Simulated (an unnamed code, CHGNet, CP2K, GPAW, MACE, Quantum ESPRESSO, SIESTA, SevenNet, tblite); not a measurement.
**Cu3Au-type ZrHg3, size series (32 atoms): other programs against plane waves**

Aim: forces, pressure of Cu3Au-type ZrHg3, size series (32 atoms) at one geometry, from other programs and methods, against plane-wave PBE.

Results are calculated, not measured.

## 1. The cell

The cell holds 32 atoms (8 Zr and 24 Hg), with edges of 8.73, 8.73 and 8.73 Å. Recipe: Cu3Au-type ZrHg3 (cell 4.365, 4.365, 4.365, 90, 90, 90), 2 x 2 x 2 conventional cells; every coordinate displaced by a Gaussian of 0.03 Å. Then every atom was moved at random, 0.03 Å r.m.s. a Cartesian component. The density is 13.8 g/cm³.

## 2. The reference input

Quantum ESPRESSO 7.5: Kohn-Sham DFT, PBE, SSSP efficiency 1.3.0 pseudopotentials, plane waves. Its input, pw.in:

```
&control
  calculation = 'scf'
  pseudo_dir = './pseudo'
  outdir = './tmp'
  disk_io = 'none'
  tprnfor = .true.
  tstress = .true.
/
&system
  ibrav = 0
  nat = 32
  ntyp = 2
  ecutwfc = 45
  ecutrho = 360
  nosym = .true.
  occupations = 'smearing'
  smearing = 'fd'
  degauss = 0.003675
/
&electrons
  conv_thr = 1.6e-07
  electron_maxstep = 100
  mixing_beta = 0.2
  mixing_mode = 'local-TF'
  diagonalization = 'david'
/
ATOMIC_SPECIES
Zr 91.224 Zr.upf
Hg 200.592 Hg.upf
CELL_PARAMETERS angstrom
8.73040 0.00000 0.00000
0.00000 8.73040 0.00000
0.00000 0.00000 8.73040
ATOMIC_POSITIONS crystal
Zr 0.99701 0.99466 0.99784
Hg 0.99436 0.24963 0.25757
Hg 0.25163 0.00334 0.25300
Hg 0.25534 0.25013 0.00114
[... 26 atom lines left out ...]
Hg 0.74413 0.50003 0.75041
Hg 0.75293 0.75418 0.49328
K_POINTS gamma
```

```console
$ OMP_NUM_THREADS=1 mpirun -np 2 pw.x -in pw.in > output.txt
```

Run time: 4.1 min. Hardware: 2 MPI ranks of Arm Neoverse V1, shared host; peak memory 1.3 GiB.

It converged with an r.m.s. force component of 0.17 eV/Å and a pressure of 3.2 GPa.

## 3. The other programs

- CHGNet: machine-learned potential, published weights.
- CP2K 2026.2: Gaussian basis with GTH pseudopotentials and a plane-wave density; labels give functional, basis (MOLOPT sets; SR short-range, UZH the newer set with its own potentials), grid cutoff/relative cutoff and solver (OT: orbital transformation; TRS4, TC2, SIGN: linear-scaling purification with its sparsity filter), or its built-in tight binding.
- MACE: machine-learned potential, published weights.
- Quantum ESPRESSO 7.5: plane waves; labels (QE) give functional, pseudopotential set and cutoffs of waves/density.
- SIESTA 5.4.2: numerical atomic orbitals, whose automatically made sets are far from complete, with PseudoDojo norm-conserving potentials that we converted to its format (checked against plane waves on the same files for H, C, O, Si, Ge and Ca alone); labels give functional, basis size, energy shift and mesh cutoff.
- SevenNet: machine-learned potential, published weights.
- tblite 0.8.0: extended tight binding, driven from Python.

All use the same cell and atoms, and the electronic-structure runs the same k-mesh.

## 4. All runs compared

Differences are against the reference: forces as r.m.s. over components, share as that over the reference's r.m.s. force, slope as the fitted ratio of a run's forces to the reference's.

| run | Δ force, r.m.s. (meV/Å) | share (%) | slope | Δ pressure (GPa) | cores | CPU time | memory (GiB) |
| --- | --- | --- | --- | --- | --- | --- | --- |
| reference | - | - | - | - | 2 | 8.2 min | 1.3 |
| CHGNet 0.3.0 potential | 79.8 | 47.0 | 0.709 | 1.14 | 1 | - | - |
| CP2K PBE+D3, DZVP-UZH, 600/60 Ry, diagonalisation | 11.8 | 6.97 | 1.005 | -1.32 | 2 | - | - |
| CP2K PBE, DZVP-UZH, 300/60 Ry, diagonalisation (coarse) | 16.0 | 9.41 | 1.073 | 2.21 | 2 | - | - |
| CP2K PBE, DZVP-UZH, 420/60 Ry, diagonalisation (coarse) | 16.1 | 9.46 | 1.074 | 2.21 | 2 | - | - |
| CP2K PBE, DZVP-UZH, 600/60 Ry, diagonalisation | 16.1 | 9.47 | 1.075 | 2.21 | 2 | - | - |
| CP2K PBE, DZVP-UZH, 600/70 Ry, diagonalisation | 16.1 | 9.46 | 1.074 | 2.21 | 2 | - | - |
| CP2K PBE, SZV-MOLOPT-SR, 600/60 Ry, diagonalisation (coarse) | 73.2 | 43.1 | 1.353 | 5.03 | 1 | - | - |
| CP2K PBE, TZV2P-UZH, 600/60 Ry, diagonalisation | 17.9 | 10.6 | 1.088 | 2.14 | 4 | - | - |
| CP2K RPBE, PBE potentials, DZVP-UZH, 600/60 Ry, diagonalisation | 19.6 | 11.6 | 1.099 | 4.60 | 2 | - | - |
| CP2K r2SCAN, SCAN potentials, DZVP-UZH(SCAN), 1030/60 Ry, diagonalisation | 36.7 | 21.6 | 0.911 | -2.22 | 4 | - | - |
| MACE MPA-0 medium potential | 92.7 | 54.6 | 1.229 | 2.92 | 1 | - | - |
| QE PBE+D3(BJ), sssp-1.3.0-efficiency, 45/360 Ry | 1.17 | 0.691 | 0.998 | -4.17 | 2 | 8.6 min | 1.3 |
| QE PBE, sssp-1.3.0-efficiency, 35/280 Ry (coarse) | 10.5 | 6.17 | 0.953 | -28.1 | 2 | 5.5 min | 0.91 |
| SIESTA PBE, DZ, shift 0.01 Ry, mesh 300 Ry (coarse) | 158 | 92.8 | 0.811 | -8.62 | 1 | - | - |
| SIESTA PBE, DZP, shift 0.01 Ry, mesh 300 Ry | 61.6 | 36.3 | 1.230 | -6.57 | 1 | - | - |
| SIESTA PBE, DZP, shift 0.02 Ry, mesh 300 Ry | 66.4 | 39.1 | 1.253 | -15.4 | 1 | - | - |
| SIESTA PBE, SZP, shift 0.01 Ry, mesh 300 Ry (coarse) | 118 | 69.6 | 0.631 | -30.6 | 1 | - | - |
| SIESTA PBE, TZP, shift 0.01 Ry, mesh 300 Ry | 58.7 | 34.5 | 1.241 | -6.47 | 2 | - | - |
| SevenNet l3i5 potential | 91.9 | 54.1 | 1.058 | 3.83 | 1 | - | - |
| tblite GFN1-xTB | 79.2 | 46.6 | 0.746 | 20.2 | 1 | - | - |

Rows marked coarse were listed beforehand as settings not expected to be converged; some can still land near the reference.

Runs without a result: GPAW PBE, LCAO dzp, h 0.2 Å (cut off at its time limit); CP2K GFN1-xTB, diagonalisation (not converged); GPAW PBE, LCAO szp(dzp), h 0.2 Å (cut off at its time limit); GPAW PBE, LCAO dzp, h 0.2 Å, other mixer settings (cut off at its time limit); GPAW LDA, LCAO dzp, h 0.2 Å (cut off at its time limit); GPAW PBE, LCAO sz(dzp), h 0.2 Å (cut off at its time limit).

CPU time is summed over cores on shared hosts, so it is rough.

## 5. What came out

Forces lie from 0.69 % (QE PBE+D3(BJ), sssp-1.3.0-efficiency, 45/360 Ry) to 93 % (SIESTA PBE, DZ, shift 0.01 Ry, mesh 300 Ry, coarse) of the reference's r.m.s. force of 0.17 eV/Å away from it. The PBE runs in local orbitals, coarse settings apart, differ by 9.5 % (CP2K PBE, DZVP-UZH, 600/70 Ry, diagonalisation) to 39 % (SIESTA PBE, DZP, shift 0.02 Ry, mesh 300 Ry); basis, grid and potentials can all enter. Tight binding differs by 47 % (tblite GFN1-xTB); it is another model, with fitted parameters of its own, and the xTB methods hold dispersion. Machine-learned potentials differ by 47 % (CHGNet 0.3.0 potential) to 55 % (MACE MPA-0 medium potential); they were trained on other programs' data. Among those trained on PBE data the slope goes as low as 0.71, with a correlation of 0.89, so directions differ as well as sizes.

In the reference's own program, potentials and cutoffs, a change of model alone moves forces by 0.69 % (QE PBE+D3(BJ), sssp-1.3.0-efficiency, 45/360 Ry). Other rows with another functional or a dispersion term differ by 7.0 % (CP2K PBE+D3, DZVP-UZH, 600/60 Ry, diagonalisation) to 22 % (CP2K r2SCAN, SCAN potentials, DZVP-UZH(SCAN), 1030/60 Ry, diagonalisation), which mixes the change of model with differences of basis and potentials, some of them made for another functional. Runs with settings chosen to be coarse differ by 6.2 % (QE PBE, sssp-1.3.0-efficiency, 35/280 Ry) to 93 % (SIESTA PBE, DZ, shift 0.01 Ry, mesh 300 Ry), their programs' other errors included. CP2K PBE, SZV-MOLOPT-SR, 600/60 Ry, diagonalisation stiffens the forces by a factor of 1.35 while following their directions (correlation 0.984); the slopes of the 9 CP2K runs lie between 0.91 and 1.35. From CP2K PBE, DZVP-UZH, 300/60 Ry, diagonalisation to the finer CP2K PBE, DZVP-UZH, 600/70 Ry, diagonalisation the share goes from 9.41 to 9.46 %, so the grid isn't what parts these runs from the reference. CP2K PBE, TZV2P-UZH, 600/60 Ry, diagonalisation lies farther from the reference (11 %) than the smaller basis of CP2K PBE, DZVP-UZH, 600/60 Ry, diagonalisation (9.5 %). Pressures at PBE, coarse settings apart, lie -15.42 to +2.21 GPa from the reference's. A pressure off by over 25 GPa (QE PBE, sssp-1.3.0-efficiency, 35/280 Ry and SIESTA PBE, SZP, shift 0.01 Ry, mesh 300 Ry) is no usable stress for this cell.

Caveats: Periodic xTB results under one method name differ between programs and library versions. The potentials hold different valence shells: 576 electrons in the reference, 384 in CP2K with TZV2P-UZH; this bears on differences. The reference's pressure holds the uncorrected Pulay stress of its 45 Ry basis, so small pressure differences may be the reference's own error. Machine-learned potentials mimic data converged in k, so the reference's own k-point error enters their differences. The electronic-structure runs sample only Γ, in a cell whose shortest periodic width is 9 Å, which is coarse for a cell with partly filled levels. Spin–orbit coupling is left out, which matters for the levels of the heavy elements. The reference's pressure of 3.2 GPa reflects the volume that the recipe set, positions that aren't this level's minimum and the coarse k-sampling. Where levels are smeared, the DFT runs use Fermi–Dirac occupations at 580 K (0.05 eV), and energies are free energies. The atoms were displaced at random, and shares hang on the size of the forces that this gives. The reference's cutoffs and mesh weren't converged further here.

[Logs are printed without paths, hosts, clocks, repeated set-up lines and the standing remarks that a program may print on its own settings, such as how far it seeks lower states.]

[Hosts, paths, dates, database ids (printed as entryN), source tags and the programs' standing remarks are cut or masked in the printed files.]

[Cells were taken only where this reference lay near another plane-wave run.]
